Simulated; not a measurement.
# Bands by layer and vacuum level of bilayer TlF, part 2 of 3

How far below the vacuum do the levels of bilayer TlF lie, and where along the normal do they sit?

DFT, PBE, plane-wave PAW, default files, scalar-relativistic (the session's first sound run).

So far, gap on the k-mesh (eV): step 3 (relaxing the atoms) 3.64.

## (4) Layer-resolved bands, DOS and potential (continued)

A(k,E), middle over k along the path and E. Zero: valence-band maximum.

Values in eV⁻¹, 12 rows by 16 columns, each cell a mean:
```
0.23 0.27 0.46 0.24 0.07 0.05 0.05 0.05 0.09 0.16 0.25 0.28 0.26 0.25 0.22 0.23
0.14 0.15 0.15 0.25 0.28 0.16 0.11 0.13 0.25 0.31 0.05 0.02 0.02 0.15 0.20 0.14
0.01 0.01 0.01 0.01 0.03 0.13 0.18 0.17 0.06 0.05 0.22 0.23 0.23 0.09 0.01 0.01
0.01 0.01 0.01 0.01 0.01 0.01 0.01 0.01 0.01 0.01 0.01 0.02 0.01 0.01 0.01 0.01
0.01 0.01 0.01 0.01 0.01 0.01 0.01 0.01 0.01 0.01 0.01 0.01 0.01 0.01 0.01 0.01
0.02 0.02 0.03 0.03 0.02 0.02 0.02 0.02 0.02 0.02 0.04 0.05 0.04 0.03 0.02 0.02
0.33 0.32 0.33 0.35 0.28 0.26 0.27 0.26 0.27 0.35 0.33 0.31 0.31 0.31 0.32 0.33
0.19 0.39 0.54 0.60 0.67 0.59 0.53 0.55 0.62 0.72 0.94 0.98 0.76 0.62 0.48 0.19
1.21 0.80 0.67 0.63 0.66 0.80 0.88 0.85 0.75 0.52 0.30 0.26 0.48 0.62 0.72 1.19
0.32 0.55 0.47 0.30 0.23 0.22 0.21 0.22 0.21 0.12 0.07 0.07 0.13 0.41 0.53 0.34
0.02 0.03 0.07 0.21 0.25 0.23 0.22 0.23 0.26 0.37 0.43 0.44 0.38 0.12 0.03 0.02
0.01 0.01 0.01 0.01 0.01 0.01 0.01 0.01 0.01 0.01 0.02 0.02 0.01 0.01 0.01 0.01
```
Columns: k along the path (Å⁻¹) from 0 to 2.82; rows upwards: E (eV) from -5.88 to 6.29.

Peaks of A(k,E) at the labelled points: for each region the eleven nearest the zero at most, each over 6 % of that point's highest, and the highest may be left out; weight and spread sum the levels within three half widths or 0.3 eV, so near peaks share levels. Peaks of the spectral function, the first 40 of 56 rows:

| point | weight on | E (eV) | A (1/eV) | weight near the peak | rms spread of levels (eV) |
| --- | --- | --- | --- | --- | --- |
| M | total | -2.76 | 8.758 | 4 | 0.072 |
| M | total | -2.66 | 8.792 | 4 | 0.072 |
| M | total | -1.98 | 6.637 | 2 | 0 |
| M | total | -0.54 | 6.417 | 2 | 0 |
| M | total | 5.38 | 12.01 | 4 | 0.025 |
| M | top | -2.76 | 2.96 | 1.33 | 0.072 |
| M | top | -2.66 | 2.887 | 1.33 | 0.072 |
| M | top | -1.98 | 2.445 | 0.739 | 0 |
| M | top | -0.54 | 2.568 | 0.801 | 0 |
| M | top | 5.38 | 5.402 | 1.801 | 0.025 |
| M | middle | -2.66 | 2.962 | 1.308 | 0.072 |
| M | middle | -1.98 | 1.67 | 0.498 | 0 |
| M | middle | -0.54 | 1.253 | 0.389 | 0 |
| M | middle | 5.38 | 1.151 | 0.381 | 0.024 |
| Γ | total | -4.16 | 3.261 | 1 | 0 |
| Γ | total | -3.46 | 3.326 | 1 | 0 |
| Γ | total | -2.1 | 8.115 | 3 | 0.055 |
| Γ | total | -1.64 | 6.757 | 2 | 0 |
| Γ | total | -0.44 | 3.264 | 1 | 0 |
| Γ | total | 4.06 | 3.363 | 1 | 0 |
| Γ | total | 4.5 | 3.372 | 1 | 0 |
| Γ | total | 5.78 | 3.241 | 1 | 0 |
| Γ | top | -4.16 | 1.227 | 0.376 | 0 |
| Γ | top | -3.46 | 1.344 | 0.406 | 0 |
| Γ | top | -2.1 | 2.748 | 0.996 | 0.054 |
| Γ | top | -1.64 | 2.42 | 0.719 | 0 |
| Γ | top | -0.44 | 1.153 | 0.353 | 0 |
| Γ | top | 4.06 | 1.253 | 0.372 | 0 |
| Γ | top | 4.5 | 1.372 | 0.411 | 0 |
| Γ | top | 5.78 | 0.277 | 0.08 | 0 |
| Γ | middle | -4.16 | 0.793 | 0.244 | 0 |
| Γ | middle | -3.46 | 0.625 | 0.184 | 0 |
| Γ | middle | -2.1 | 2.531 | 0.978 | 0.057 |
| Γ | middle | -1.64 | 1.83 | 0.536 | 0 |
| Γ | middle | -0.44 | 0.94 | 0.288 | 0 |
| Γ | middle | 4.06 | 0.674 | 0.206 | 0 |
| Γ | middle | 4.5 | 0.358 | 0.101 | 0 |
| Γ | middle | 5.78 | 0.159 | 0.048 | 0 |
| X | total | -4.16 | 6.334 | 2 | 0 |
| X | total | -1.74 | 7.876 | 4 | 0.092 |

The DOS has structure finer than the step of the table below, so its rows give means over 2 eV, whole bins alone (the curve runs from -22.3 to 7.54 eV). Peaks (eV: height): total -20.3: 14.5, -8.7: 67.5, -1.6: 10.8; Tl 5d -8.7: 66.9; F 2p -4.1: 2.41, -1.6: 10.4, -0.4: 3.11; Tl 6s -4.2: 3.17, -3.8: 2.67, -0.2: 2.26; Tl 6p 4.3: 3.23, 4.9: 3.46, 5.6: 3.13, 6.2: 4.40.

The DOS by E, zero at the valence-band maximum; means over each step; values in states/eV/cell:

```
E (eV)   total    Tl 5d    F 2p    Tl 6s    Tl 6p     F 2s
   -20    2.00  0.00726  2.2e-4   0.0113    0.108     1.87
   -18       0        0       0        0        0        0
   -16       0        0       0        0        0        0
   -14       0        0       0        0        0        0
   -12       0        0       0        0        0        0
   -10  0.0500   0.0494  4.3e-4   5.8e-5   6.4e-5        0
    -8    9.95     9.86  0.0639  0.00430  0.00930  0.00773
    -6       0        0       0        0        0        0
    -4    1.97   0.0147   0.803     1.00    0.122   0.0225
    -2    4.19   0.0509    3.76   0.0706    0.275  0.00313
     0    1.85  0.00434   0.958    0.713    0.160  0.00460
     2       0        0       0        0        0        0
     4    1.58  0.00252  0.0946   0.0632     1.27   0.0566
     6    2.95  0.00395   0.181   0.0994     2.03   0.0208
```

This run's widths, added to any smearing of the DOS itself: Gaussian 0.15 eV, Lorentzian 0.2 eV plus 0.03 an eV of depth. Table of intensity by binding energy, zero at the valence-band maximum; values in % of the maximum within 13 eV:

```
binding energy (eV)  21.2 eV  60 eV  1486.7 eV  5414.7 eV
                 -1     1.28  0.287      0.115      0.135
                  0     25.1   4.01       1.20       2.03
                  1     17.4   3.22      0.511      0.586
                  2     85.3   15.7       1.50       1.15
                  3     10.5   1.99      0.562      0.715
                  4     25.9   4.40       2.06       3.36
                  5     1.80  0.784      0.591      0.656
                  6    0.621   1.03      0.956      0.970
                  7    0.341   2.43       2.39       2.39
                  8        -   14.9       14.9       14.9
                  9        -   46.0       45.9       45.9
                 10        -   3.69       3.68       3.67
                 11        -   1.22       1.21       1.21
                 12        -  0.606      0.607      0.600
                 13        -  0.367      0.372      0.362
                 14        -  0.251      0.262      0.248
                 15        -  0.188      0.208      0.188
                 16        -  0.156      0.189      0.159
                 17        -  0.147      0.207      0.156
                 18        -  0.176      0.304      0.199
                 19        -  0.354      0.745      0.430
                 20        -   2.15       5.01       2.72
                 21        -  0.884       2.03       1.11
                 22        -  0.213      0.447      0.258
```

Maxima picked by a test of local sharpness, so broad peaks and shoulders can be missing; peaks within 0.45 eV of a curve's cut are left out. Valence peaks, by row:

| photon energy (eV) | binding energy (eV) | height (% of the maximum within 13 eV) | main shell | its share (%) |
| --- | --- | --- | --- | --- |
| 21.2 | 3.93 | 26.22 | F 2p | 79.31 |
| 21.2 | 1.68 | 100 | F 2p | 96.9 |
| 21.2 | 0.2801 | 39.07 | F 2p | 82.56 |
| 60 | 8.68 | 100 | Tl 5d | 99.57 |
| 60 | 3.98 | 4.441 | F 2p | 88.17 |
| 60 | 1.68 | 18.73 | F 2p | 96.96 |
| 60 | 0.2801 | 6.278 | F 2p | 96.29 |
| 1487 | 20.28 | 7.06 | F 2s | 97.81 |
| 1487 | 8.68 | 100 | Tl 5d | 99.91 |
| 5415 | 8.68 | 100 | Tl 5d | 99.94 |

From the valence-band maximum. Planar mean, electrostatic potential against z:

| z (Å) | planar mean, electrostatic potential (eV) |
| --- | --- |
| 0 | 5.70 |
| 1 | 5.70 |
| 2 | 5.70 |
| 3 | 5.70 |
| 4 | 5.70 |
| 5 | 5.66 |
| 6 | 5.05 |
| 7 | -2.77 |
| 8 | -5.43 |
| 9 | 5.58 |
| 10 | -4.84 |
| 11 | -3.33 |
| 12 | 4.95 |
| 13 | 5.65 |
| 14 | 5.70 |
| 15 | 5.70 |
| 16 | 5.70 |
| 17 | 5.70 |

The intensity has structure finer than the step of the table below, so its rows give means over 1 eV, whole bins alone (the curve runs from -22.3 to 1.44 eV). Peaks (eV: height): F K -1.7: 99.2, -0.3: 33.0; F K, E along x -1.7: 105; F K, E along y -1.7: 105; F K, E along z -4.1: 25.6, -1.9: 104, -0.4: 40.6.

Shapes are the site's partial DOS without matrix elements, which overweights lines from ligand s bands. Intensity against emission energy less the core level's binding energy, zero at the valence-band maximum; means over each step; values in % of the unpolarised maximum:

```
emission energy less the core level's binding energy (eV)     F K  F K, E along x  F K, E along y  F K, E along z
                                                      -21  0.0216          0.0203          0.0203          0.0242
                                                      -20  0.0254          0.0232          0.0232          0.0299
                                                      -19  0.0257          0.0251          0.0251          0.0269
                                                      -18  0.0287          0.0283          0.0283          0.0296
                                                      -17  0.0328          0.0323          0.0323          0.0338
                                                      -16  0.0380          0.0374          0.0374          0.0392
                                                      -15  0.0447          0.0440          0.0440          0.0462
                                                      -14  0.0535          0.0525          0.0525          0.0555
                                                      -13  0.0657          0.0642          0.0642          0.0686
                                                      -12  0.0838          0.0815          0.0815          0.0886
                                                      -11   0.116           0.111           0.111           0.125
                                                      -10   0.212           0.198           0.198           0.239
                                                       -9    1.27            1.13            1.13            1.57
                                                       -8   0.670           0.587           0.587           0.835
                                                       -7   0.383           0.366           0.366           0.415
                                                       -6   0.625           0.597           0.597           0.679
                                                       -5    2.14            1.92            1.92            2.57
                                                       -4    16.6            15.3            15.3            19.2
                                                       -3    14.0            14.7            14.7            12.5
                                                       -2    73.5            73.1            73.1            74.3
                                                       -1    29.8            32.8            32.8            23.6
                                                        0    19.2            17.9            17.9            21.9
```

Window up to 7.5 eV. Shell moments, by row:

```csv
element,shell,occupied states an atom,centre of occupied part (eV),rms width of occupied part (eV),centre up to the window's top (eV),rms width up to the window's top (eV)
Tl,6s,1.8,-2.504,2.268,-1.804,3.139
Tl,6p,0.674,-4.945,6.843,4,4.73
Tl,5d,9.991,-8.625,0.6383,-8.615,0.7424
F,2s,1.91,-19.98,2.276,-18.97,5.379
F,2p,5.591,-1.956,1.263,-1.563,2.092
```

Shapes are the site's partial DOS without matrix elements, which overweights lines from ligand s bands. Emission peaks, by row:

```csv
line,energy (eV),height (%)
F K,-3.98,21.71
F K,-1.68,100
F K,-0.2801,33.24
"F K, E along x",-3.88,20.47
"F K, E along x",-1.63,105
"F K, E along x",-0.2801,29.28
"F K, E along y",-3.88,20.47
"F K, E along y",-1.63,105
"F K, E along y",-0.2801,29.28
"F K, E along z",-4.03,25.67
"F K, E along z",-1.88,104.9
"F K, E along z",-0.3301,41.26
```

The broadened DOS, unweighted empty DOS by E, zero at the valence-band maximum; read off at these points:

| E (eV) | broadened DOS, unweighted empty DOS (states/eV/cell) |
| --- | --- |
| 2.750 | 1.5e-4 |
| 3.000 | 0.00613 |
| 3.250 | 0.0683 |
| 3.500 | 0.328 |
| 3.750 | 0.742 |
| 4.000 | 1.35 |
| 4.250 | 2.35 |
| 4.500 | 2.90 |
| 4.750 | 3.06 |
| 4.845 | 3.08 |
| 5.000 | 2.86 |
| 5.250 | 2.17 |
| 5.500 | 2.47 |
| 5.750 | 3.32 |
| 6.000 | 3.96 |
| 6.145 | 4.11 |
| 6.250 | 3.94 |
| 6.500 | 3.05 |
| 6.750 | 2.62 |

Recipe: projected DOS times atomic cross section and asymmetry factor (linear light, 10° from the polarisation), occupied states only, Fermi edge at 300 K, a Lorentzian width of 0.2 eV growing by 0.03 eV per eV of binding energy, and a resolution of 0.15 eV. Each atom is damped by exp[−depth/(λ cos θ)], θ = 60° from the normal, λ from the universal curve. Curves are cut 10 eV under the photon energy, above any shell that the free atom's threshold puts out of reach, or at the lower edge of the window: 7.4 eV at 21.2 eV, 22.3 eV at 60 eV, 22.3 eV at 1486.7 eV and 22.3 eV at 5414.7 eV. Matrix elements of the solid and inelastic losses aren't modelled, nor non-dipole terms, which matter above 3 keV.

Share of each shell in the spectrum's area (%), by photon energy:

| shell | 21.2 eV | 60 eV | 1486.7 eV | 5414.7 eV |
| --- | --- | --- | --- | --- |
| Tl 6s | 4.1 | 0.1 | 2.5 | 5.3 |
| Tl 6p | 5.7 | 0.1 | 0.4 | 0.8 |
| Tl 5d | 0.0 | 72.9 | 86.7 | 88.8 |
| F 2s | 0.0 | 3.3 | 9.2 | 4.9 |
| F 2p | 90.2 | 23.6 | 1.3 | 0.2 |

Cross sections used, in Mb an electron:

| shell | 21.2 eV | 60 eV | 1486.7 eV | 5414.7 eV |
| --- | --- | --- | --- | --- |
| Tl 6s | 0.21 | 0.017 | 4.1e-4 | 4.6e-5 |
| Tl 6p | 0.60 | 0.036 | 1.9e-4 | 2.0e-5 |
| Tl 5d | - | 2.0 | 0.0032 | 1.7e-4 |
| F 2s | - | 0.35 | 0.0014 | 4.0e-5 |
| F 2p | 2.0 | 1.1 | 1.3e-4 | 1.0e-6 |

Regions along c: top from 9.8 to 14.6 Å, middle from 8.3 to 9.8 Å. The top region's edge passes close to a layer, so the weights are only a guide.

States with weight above 0.08 nearest the zero at M of the zone, within the window kept, -4.2 to 6.3 eV (levels that the program groups as degenerate share a row):

| E (eV) | weight, total | weight, top | weight, middle |
| --- | --- | --- | --- |
| -2.78 | 2.00 | 0.69 | 0.60 |
| -2.64 | 2.00 | 0.64 | 0.71 |
| -1.98 | 2.00 | 0.74 | 0.50 |
| -0.54 | 2.00 | 0.80 | 0.39 |
| 5.35 | 2.00 | 0.92 | 0.16 |
| 5.40 | 2.00 | 0.89 | 0.22 |

States with weight above 0.08 nearest the zero at Γ of the zone, within the window kept, -4.2 to 6.3 eV (levels that the program groups as degenerate share a row):

```
E (eV)  weight, total  weight, top  weight, middle
 -4.15           1.00         0.38            0.24
 -3.46           1.00         0.41            0.18
 -2.20           1.00         0.30            0.39
 -2.08           2.00         0.69            0.59
 -1.63           2.00         0.72            0.54
 -0.43           1.00         0.35            0.29
  4.06           1.00         0.37            0.21
  4.50           1.00         0.41            0.10
  5.79           1.00         0.08            0.05
```

States with weight above 0.08 nearest the zero at X of the zone, within the window kept, -4.2 to 6.3 eV (levels that the program groups as degenerate share a row):

```csv
E (eV),"weight, total","weight, top","weight, middle"
-4.17,2.00,0.73,0.53
-1.74,2.00,0.60,0.78
-1.56,2.00,0.70,0.57
0.00,2.00,0.82,0.34
3.64,2.00,0.86,0.27
6.21,2.00,0.78,0.37
```

The largest force component on a free atom is 0.031 eV/Å, a little over the usual target of 0.03 eV/Å.

## (5) With spin–orbit coupling

This step: DFT, PBE, plane-wave PAW, default files, with spin-orbit coupling.

Spin–orbit coupling splits and shifts levels of heavy atoms, so the bands are solved again with spinors.

input.yaml

```yaml
crystal:
  lattice:
    - [3.804, 0.0, 0.0]
    - [0.0, 3.804, 0.0]
    - [0.0, 0.0, 18.06]
  atoms:
    - { symbol: Tl, position: [0.0, 0.0, 0.5872214424] }
    - { symbol: F, position: [0.5, 0.5, 0.5498811811] }
    - { symbol: Tl, position: [0.5, 0.5, 0.4127785576] }
    - { symbol: F, position: [0.0, 0.0, 0.4501188189] }
kpoints:
  mp_grid: { grid: [8, 8, 1] }
  band_path:
    path: [[0.5, 0.5, 0.0], [0.0, 0.0, 0.0], [0.5, 0.0, 0.0], [0.5, 0.5, 0.0]]
    npoints: 20
scf:
  occupations: { method: fermi_dirac, width: 0.02 }
  n_extra_bands: 16
hamiltonian:
  xc: pbe
  pseudopotentials: { kind: paw_fr }
output:
  forces: true
  write_potential: true
  volumetric_format: []
  fatbands: true
magnetization:
  noncollinear: true
  spin_orbit: true
```

Command:

```
> dft run input.yaml --threads 2 --pin off --max-ram 4096MiB --backend cpu --events-out ev --progress --plain --runs-dir out
```

Numbers of over 12 decimals in the logs are rounded to 6 here.

The log of the run:

```text
[...]
non-collinear run that drives no moment, with spin-orbit: no starting moment large enough to seed its density (crystal.atoms[].spin), no starting occupations that ask for one, no magnetisation constraint and no magnetic field, so the semilocal B_xc is pinned to zero
Crystal: 4 atoms, lattice volume = 261.336 Å³
Basis set: ecut = 420 eV, 5117 PW (Γ), exchange–correlation on 54×54×250 points (8 copies of the dense FFT grid, shifted against one another)
Bands: 56, of which v1, the nominal top of the filled ones, is band 40 counted from 1 (39 counted from 0)
Symmetry: 16 space group operations + 16 with time reversal
[...]
k-points: 15 of 64
Projection manifold: j_resolved (fully-relativistic pseudo-atomic orbitals)
[...]
SCF iter   1: F=—  HF=-24580.368390 eV  |F-HF|=—  |Δ(HF+E_count)|=         —  Δρ=5.36e-2  dr2=8.88e0  dr2_m=0.00e0 (ungated)  ethr=3.10e-3  |M|=0.00e0 ∫|m|=0.00e0 μB  |m|>n=0.0e0 m-floor=0.0e0 τ_xc=0.0e0  β_m=0.30  ⟨swp⟩=7.8  Hψ=2117  notcnv=0  defer=44
[...]
spin=Noncollinear: Resta preconditioning applied to the charge; magnetization (m_x, m_y, m_z) channels mix plain (no charge-response kernel on spin).
SCF iter   2: F=—  HF=-24577.957938 eV  |F-HF|=—  |Δ(HF+E_count)|=    2.41e0  Δρ=1.44e-2  dr2=8.47e-1  dr2_m=0.00e0 (ungated)  ethr=3.10e-3  |M|=0.00e0 ∫|m|=0.00e0 μB  |m|>n=0.0e0 m-floor=0.0e0 τ_xc=0.0e0  β_m=0.34  ⟨swp⟩=2.2  Hψ=840  notcnv=0  defer=160
[...]
SCF iter  10: F=-24577.687424 eV  HF=-24577.687424 eV  |F-HF|=2.08e-9  |Δ(HF+E_count)|=   5.67e-8  Δρ=9.85e-7  dr2=2.66e-9  dr2_m=0.00e0 (ungated)  ethr=2.50e-10  |M|=0.00e0 ∫|m|=0.00e0 μB  |m|>n=0.0e0 m-floor=0.0e0 τ_xc=0.0e0  ⟨swp⟩=7.5  Hψ=2559  notcnv=0
SCF 1 converged in 10 iterations: F = -24577.687424 eV  dr2 = 2.66e-9
[...]
SCF converged after 10 iterations
Magnetization: |M| = 0.0000 μB,  M = (+0.0000, +0.0000, +0.0000) μB
Absolute magnetization: 0.0000 μB (∫|m|)
  site 0: m = (+0.0000, +0.0000, +0.0000) μB, |m| = 0.0000 μB  (R = 1.02 Å)
  site 1: m = (+0.0000, +0.0000, +0.0000) μB, |m| = 0.0000 μB  (R = 1.02 Å)
  site 2: m = (+0.0000, +0.0000, +0.0000) μB, |m| = 0.0000 μB  (R = 1.02 Å)
  site 3: m = (+0.0000, +0.0000, +0.0000) μB, |m| = 0.0000 μB  (R = 1.02 Å)
Free energy (F): -24577.687424 eV
[...]
Internal energy: -24577.687424 eV  (E = F + TS)
E sigma→0 (E₀):  -24577.687424 eV
Fermi energy:    -0.559201 eV
[...]
--- Forces (eV/Å), atoms counted from 1 ---
  atom   1  Tl     0.00000000     0.00000000    -0.05898640
  atom   2  F      0.00000000     0.00000000    -0.01798907
  atom   3  Tl     0.00000000     0.00000000     0.05898640
  atom   4  F      0.00000000     0.00000000     0.01798907
  max |Σ_I F_I| component: 6.94e-18 eV/Å
--- Band table (eV; the first three rows and the last of 15) ---
  k-point 0: bands = [... 36 lower, -3.9250, -3.9250, -2.7434, -2.7434, 1.7056, 1.7056, 2.1632, 2.1632, ... 12 higher]
  k-point 1: bands = [... 36 lower, -3.7173, -3.7173, -2.7151, -2.7151, 1.8456, 1.8456, 2.2972, 2.2972, ... 12 higher]
  k-point 2: bands = [... 36 lower, -3.2061, -3.2061, -2.6108, -2.6108, 2.1502, 2.1502, 2.5124, 2.5124, ... 12 higher]
  k-point 14: bands = [... 36 lower, -2.8277, -2.8277, -2.8277, -2.8277, 2.4337, 2.4337, 2.4337, 2.4337, ... 12 higher]
```

Elapsed: 4.8 min, on 2 threads of AMD EPYC 7571, shared host; peak memory 1.3 GiB.

Numbers from this step:

```
free energy                                                         : -24577.6874 eV
Fermi energy                                                        : -0.5592 eV
gap on the k-mesh                                                   : 3.475 eV
gap on the path                                                     : 3.466 eV
least direct gap on the path                                        : 3.469 eV
valence top on path                                                 : 0.0092 eV
ionisation potential, upper face                                    : 5.758 eV
upper vacuum level less the lowest empty level (Kohn–Sham affinity) : 2.283 eV
ionisation potential, lower face                                    : 5.758 eV
```

Electronic bands along the path, in eV, zero at the valence-band maximum; v1 is the highest filled band, c1 the lowest empty one:

```csv
point,v4,v3,v2,v1
M,-0.53,-0.53,-0.53,-0.53
halfway,-0.63,-0.63,-0.13,-0.13
Γ,-1.63,-1.63,-0.44,-0.44
halfway,-0.91,-0.91,-0.31,-0.31
X,0.00,0.00,0.00,0.00
halfway,-0.23,-0.23,-0.19,-0.19
M,-0.53,-0.53,-0.53,-0.53
```

The two runs compared:

```
                                                                quantity  this run  base run  difference
                                   ionisation potential, upper face (eV)    5.7575    5.6991      0.0584
upper vacuum level less the lowest empty level (Kohn–Sham affinity) (eV)    2.2826    2.0636       0.219
                                                  gap on the k-mesh (eV)    3.4749    3.6355      -0.161
```

One result that differs is the upper vacuum level less the lowest empty level (Kohn–Sham affinity), 2.28 eV against 2.06 eV.

(Part 2 of 3 ends here.)

[Logs are printed without paths, hosts, clocks, repeated set-up lines and the standing remarks that a program may print on its own settings, such as how far it seeks lower states.]

[Hosts, paths, dates, database ids (printed as entryN), source tags and the programs' standing remarks are cut or masked in the printed files.]

[Maps of the electrostatic potential energy from the program leave out the sawtooth potential of an applied field or a dipole correction, so their vacuum need not be flat; work functions include it.]
